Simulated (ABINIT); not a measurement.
# Beyond one shot: AgBr (Bromargyrite), part 3 of 3

Aim: iterate the self-energy on AgBr (Bromargyrite) and follow the gap from cycle to cycle.

ABINIT 10.8.3; PBE and many-body steps on it, plane waves. Known limits of the many-body steps: not at the basis limit; d shell near the gap, gap tends to lie low; no spin-orbit coupling; coarse k mesh.

So far. Step 11 (QSGW, cycle 3): Against the cycle before, the gap moves by +0.029 eV.

## Step 14: QSGW, cycle 4

This step: QSGW on PBE, plane waves, norm-conserving pseudopotentials.

Input file run.abi:

```
acell 3*1.0 Angstrom
rprim 
  0.000000000000 2.887250000000 2.887250000000
  2.887250000000 0.000000000000 2.887250000000
  2.887250000000 2.887250000000 0.000000000000
ntypat 2
znucl 47 35
natom 2
typat 1 2
xred 
  0.000000000000 0.000000000000 0.000000000000
  0.500000000000 0.500000000000 0.500000000000
pp_dirpath "pseudos"
pseudos "Ag.upf, Br.upf"
ecut 37
ngkpt 4 4 4
nshiftk 1
shiftk 0 0 0
kptopt 1
chksymbreak 0
istwfk *1
occopt 1
irdwfk 1
optdriver 4
nband 91
gwcalctyp 28
ecutsigx 37
symsigma 0
nkptgw 8
kptgw 
  0.0000000000 0.0000000000 0.0000000000
  0.2500000000 0.0000000000 0.0000000000
  0.5000000000 0.0000000000 0.0000000000
  0.2500000000 0.2500000000 0.0000000000
  0.5000000000 0.2500000000 0.0000000000
  -0.2500000000 0.2500000000 0.0000000000
  0.5000000000 0.5000000000 0.0000000000
  -0.2500000000 0.5000000000 0.2500000000
bdgw 
  6 21
  6 21
  6 21
  6 21
  6 21
  6 21
  6 21
  6 21
ecuteps 5
irdscr 1
ppmodel 1
irdqps 1
indata_prefix "in"
outdata_prefix "out"
tmpdata_prefix "tmp"
```

Command:

```console
$ OMP_NUM_THREADS=1 mpirun -n 8 abinit run.abi > log
```

The log of the run:

```text
.Version 10.8.3 of ABINIT. v10.8.2 released Aug 2026.

 Symmetries : space group Fm -3 m (#225); Bravais cF (face-center cubic)
[... echo of the input left out ...]
== DATASET  1 ==================================================================
-   mpi_nproc: 8, omp_nthreads: 1 (-1 if OMP is not activated)

--- !DatasetInfo
iteration_state: {dtset: 1, }
dimensions: {natom: 2, nkpt: 8, mband: 91, nsppol: 1, nspinor: 1, nspden: 1, mpw: 3512, }
cutoff_energies: {ecut:  37.0, pawecutdg:  -1.0, }
[...]
.  kptgw no:  3; Maximum DeltaE = (  -0.007   0.003) for band index:  5
[...]
.  kptgw no:  7; Maximum DeltaE = (  -0.110   0.000) for band index:  7
.  kptgw no:  8; Maximum DeltaE = (   0.039  -0.004) for band index:  4

== END DATASET(S) ==============================================================
================================================================================

 -outvars: echo values of variables after computation  --------
           etotal      0.0000000000E+00
            nband          91
             nkpt           8
          spgroup         225
 [... the other variables as echoed above ...]

 Calculation completed.
```

Run time: 72 s. Hardware: 8 MPI ranks of Arm Neoverse V2, shared host; peak memory 2.9 GiB; 9.6 min of CPU time.

This step gave:

* quasiparticle gap on the mesh: 2.235 eV
* gap of the density functional on the mesh: 0.6764 eV
* k of the valence top: 0.5, 0, 0
* k of the conduction bottom: 0, 0, 0
* least direct quasiparticle gap on the computed points: 4.154 eV

Against the cycle before, the gap moves by +0.028 eV.

## Step 15: Screening, 4×4×4 mesh, 91 bands, screening to 136.1 eV

This step: RPA screening on PBE, plane waves, norm-conserving pseudopotentials.

Input file run.abi:

```
acell 3*1.0 Angstrom
rprim 
  0.000000000000 2.887250000000 2.887250000000
  2.887250000000 0.000000000000 2.887250000000
  2.887250000000 2.887250000000 0.000000000000
ntypat 2
znucl 47 35
natom 2
typat 1 2
xred 
  0.000000000000 0.000000000000 0.000000000000
  0.500000000000 0.500000000000 0.500000000000
pp_dirpath "pseudos"
pseudos "Ag.upf, Br.upf"
ecut 37
ngkpt 4 4 4
nshiftk 1
shiftk 0 0 0
kptopt 1
chksymbreak 0
istwfk *1
occopt 1
irdwfk 1
optdriver 3
nband 91
ecuteps 5
inclvkb 2
awtr 1
symchi 1
gwcalctyp 28
mbpt_sciss 1.833 eV
nqptdm 1
qptdm 
  0 0 0
indata_prefix "in"
outdata_prefix "out"
tmpdata_prefix "tmp"
```

The log of the run:

```text
.Version 10.8.3 of ABINIT. v10.8.2 released Aug 2026.

 Symmetries : space group Fm -3 m (#225); Bravais cF (face-center cubic)
[... echo of the input left out ...]
== DATASET  1 ==================================================================
-   mpi_nproc: 8, omp_nthreads: 1 (-1 if OMP is not activated)

--- !DatasetInfo
iteration_state: {dtset: 1, }
dimensions: {natom: 2, nkpt: 8, mband: 91, nsppol: 1, nspinor: 1, nspden: 1, mpw: 3512, }
cutoff_energies: {ecut:  37.0, pawecutdg:  -1.0, }
[...]
[... chi0 elements left out ...]
 For q-point:  0.000010 0.000020 0.000030
  dielectric constant =   5.2364
  dielectric constant without local fields =   5.6351

  Average fulfillment of the sum rule on Im[epsilon] for q-point    1 :     65.88  [%]
[... wings left out ...]
== END DATASET(S) ==============================================================
================================================================================

 -outvars: echo values of variables after computation  --------
           etotal      0.0000000000E+00
            nband          91
             nkpt           8
          spgroup         225
 [... the other variables as echoed above ...]

 Calculation completed.
```

The job ended after 3.6 s (8 MPI ranks; peak memory 1.2 GiB).

This step gave:

| Item | Value |
| --- | --- |
| ε∞ with local fields, on this mesh, along the program's q direction | 5.236 |
| the same without local fields | 5.635 |
| plasma frequency | 27.29 eV |
| plane waves in the screening matrix | 169 |

This screening uses the functional's bands under a rigid shift, the mean opening of the cycle before.

## Step 16: Screening, 4×4×4 mesh, 91 bands, screening to 136.1 eV

This step: RPA screening on PBE from quasiparticle energies and orbitals, plane waves, norm-conserving pseudopotentials.

Edit run.abi of step 15 so:

```diff
@@ -29,7 +29,13 @@
 symchi 1
+irdqps 1
 gwcalctyp 28
-mbpt_sciss 1.833 eV
-nqptdm 1
+nqptdm 7
 qptdm 
-  0 0 0
+  0.2500000000 0.0000000000 0.0000000000
+  0.5000000000 0.0000000000 0.0000000000
+  0.2500000000 0.2500000000 0.0000000000
+  0.5000000000 0.2500000000 0.0000000000
+  -0.2500000000 0.2500000000 0.0000000000
+  0.5000000000 0.5000000000 0.0000000000
+  -0.2500000000 0.5000000000 0.2500000000
 indata_prefix "in"
```

Input file mrgscr.stdin:

```
2
merged
q0_SCR
out_SCR
1
```

Command:

```console
$ OMP_NUM_THREADS=1 mpirun -n 8 abinit run.abi > log; mrgscr < mrgscr.stdin
```

The log of the run:

```text
.Version 10.8.3 of ABINIT. v10.8.2 released Aug 2026.

 Symmetries : space group Fm -3 m (#225); Bravais cF (face-center cubic)
[... echo of the input left out ...]
== DATASET  1 ==================================================================
-   mpi_nproc: 8, omp_nthreads: 1 (-1 if OMP is not activated)

--- !DatasetInfo
iteration_state: {dtset: 1, }
dimensions: {natom: 2, nkpt: 8, mband: 91, nsppol: 1, nspinor: 1, nspden: 1, mpw: 3512, }
cutoff_energies: {ecut:  37.0, pawecutdg:  -1.0, }
[...]
q-point number  1        q = ( 0.250000, 0.000000, 0.000000) [r.l.u.]
--------------------------------------------------------------------------------
[... chi0 elements left out ...]
  Average fulfillment of the sum rule on Im[epsilon] for q-point    2 :     83.43  [%]

--------------------------------------------------------------------------------
  q-point number  2        q = ( 0.500000, 0.000000, 0.000000) [r.l.u.]
--------------------------------------------------------------------------------
[... chi0 elements left out ...]
  Average fulfillment of the sum rule on Im[epsilon] for q-point    3 :     75.73  [%]

 [... 5 further q-points ...]
```

Elapsed: 9.8 s, on 8 MPI ranks; peak memory 1.3 GiB.

Numbers from this step:

| Property | Result |
| --- | --- |
| plasma frequency | 27.29 eV |
| plane waves in the screening matrix | 169 |

This screening reads the quasiparticle levels of the cycle before.

## Step 17: QSGW, cycle 5

This step: QSGW on PBE, plane waves, norm-conserving pseudopotentials.

Edit run.abi of step 16 so:

```diff
@@ -23,12 +23,10 @@
 irdwfk 1
-optdriver 3
+optdriver 4
 nband 91
-ecuteps 5
-inclvkb 2
-awtr 1
-symchi 1
-irdqps 1
 gwcalctyp 28
-nqptdm 7
-qptdm 
+ecutsigx 37
+symsigma 0
+nkptgw 8
+kptgw 
+  0.0000000000 0.0000000000 0.0000000000
   0.2500000000 0.0000000000 0.0000000000
@@ -40,2 +38,15 @@
   -0.2500000000 0.5000000000 0.2500000000
+bdgw 
+  6 21
+  6 21
+  6 21
+  6 21
+  6 21
+  6 21
+  6 21
+  6 21
+ecuteps 5
+irdscr 1
+ppmodel 1
+irdqps 1
 indata_prefix "in"
```

Command:

```console
$ OMP_NUM_THREADS=1 mpirun -n 8 abinit run.abi > log
```

The log of the run:

```text
.Version 10.8.3 of ABINIT. v10.8.2 released Aug 2026.

 Symmetries : space group Fm -3 m (#225); Bravais cF (face-center cubic)
[... echo of the input left out ...]
== DATASET  1 ==================================================================
-   mpi_nproc: 8, omp_nthreads: 1 (-1 if OMP is not activated)

--- !DatasetInfo
iteration_state: {dtset: 1, }
dimensions: {natom: 2, nkpt: 8, mband: 91, nsppol: 1, nspinor: 1, nspden: 1, mpw: 3512, }
cutoff_energies: {ecut:  37.0, pawecutdg:  -1.0, }
[...]
.  kptgw no:  3; Maximum DeltaE = (  -0.005   0.002) for band index:  5
[...]
.  kptgw no:  7; Maximum DeltaE = (  -0.001  -0.000) for band index:  5
.  kptgw no:  8; Maximum DeltaE = (  -0.024  -0.004) for band index:  4

== END DATASET(S) ==============================================================
================================================================================

 -outvars: echo values of variables after computation  --------
           etotal      0.0000000000E+00
            nband          91
             nkpt           8
          spgroup         225
 [... the other variables as echoed above ...]

 Calculation completed.
```

The job ended after 72 s (8 MPI ranks; peak memory 2.9 GiB; 9.6 min of CPU time).

This step gave:

- quasiparticle gap on the mesh: 2.228 eV
- gap of the density functional on the mesh: 0.6764 eV
- k of the valence top: 0.5, 0, 0
- k of the conduction bottom: 0, 0, 0
- least direct quasiparticle gap on the computed points: 4.193 eV

Against the cycle before, the gap moves by −0.007 eV.

## Step 18: The runs together

Times are wall times on 8 MPI ranks of Arm Neoverse V2, shared host, good to a factor of about two. A run's time includes the screening step that it read.

```csv
run,mesh,bands,screening cutoff (eV),DFT gap (eV),gap on the mesh (eV),direct (eV),ε∞ used,time
G0W0,4×4×4,91,136.1,0.676,1.591,3.645,6.73,15 s
"QSGW, cycle 1",4×4×4,91,136.1,0.676,1.807,3.910,6.73,83 s
"QSGW, cycle 2",4×4×4,91,136.1,0.676,2.178,4.056,5.51,85 s
"QSGW, cycle 3",4×4×4,91,136.1,0.676,2.207,4.199,5.27,85 s
"QSGW, cycle 4",4×4×4,91,136.1,0.676,2.235,4.154,5.26,85 s
"QSGW, cycle 5",4×4×4,91,136.1,0.676,2.228,4.193,5.24,85 s
```

## Step 19: Results

| Property | Result |
| --- | --- |
| G0W0 | 1.591 eV |
| QSGW, cycle 1 | 1.807 eV |
| QSGW, cycle 2 | 2.178 eV |
| QSGW, cycle 3 | 2.207 eV |
| QSGW, cycle 4 | 2.235 eV |
| QSGW, cycle 5 | 2.228 eV |
| known limits | not at the basis limit; d shell near the gap, gap tends to lie low; no spin-orbit coupling; coarse k mesh |

What this shows: Only the bands that the input lists are updated; the others, empty or deep, keep the functional's energies or take a rigid shift. QSGW ends at 2.23 eV, +0.64 eV from G0W0, after 5 cycles that took 6.9 min beside the first screening; the last moved the gap by 0.007 eV. Bands and cutoff are finite, so the gap is not at the basis limit. The miss can reach some tenths of an eV and take either sign; the mesh is an error of its own. The 4×4×4 mesh is coarse for this cell, which bears on the long-range parts of exchange and screening. In the updated screening the q = 0 part is built from Kohn-Sham bands under a rigid shift, the other q from the quasiparticle levels. A d shell, filled or nearly so, lies near the gap. One-shot GW converges very slowly in bands there, not always from below, and on a semilocal start the gap tends to come out low; starts rich in exact exchange can overshoot instead. The many-body steps are scalar-relativistic: spin-orbit coupling is not in them.

[Paths, hosts, dates, memory and timing lines, banners, echoed tables and standing remarks are left out of the program output.]

[Logs are printed without paths, hosts, clocks, repeated set-up lines and the standing remarks that a program may print on its own settings, such as how far it seeks lower states.]

[Runs of the session that timed out or met a known fault of the program may be left out.]

[Hosts, paths, dates, database ids (printed as entryN), source tags and the programs' standing remarks are cut or masked in the printed files.]

[G0W0 gaps are taken among the corrected bands and points alone; a level outside them can change the order at an edge.]

[Where the unnamed code stands beside ABINIT at settings called matched, ABINIT's density can come from a denser mesh and the files from another edition; pairs whose starting gaps differed by over 0.03 eV were left out, so agreement reads better than it is.]
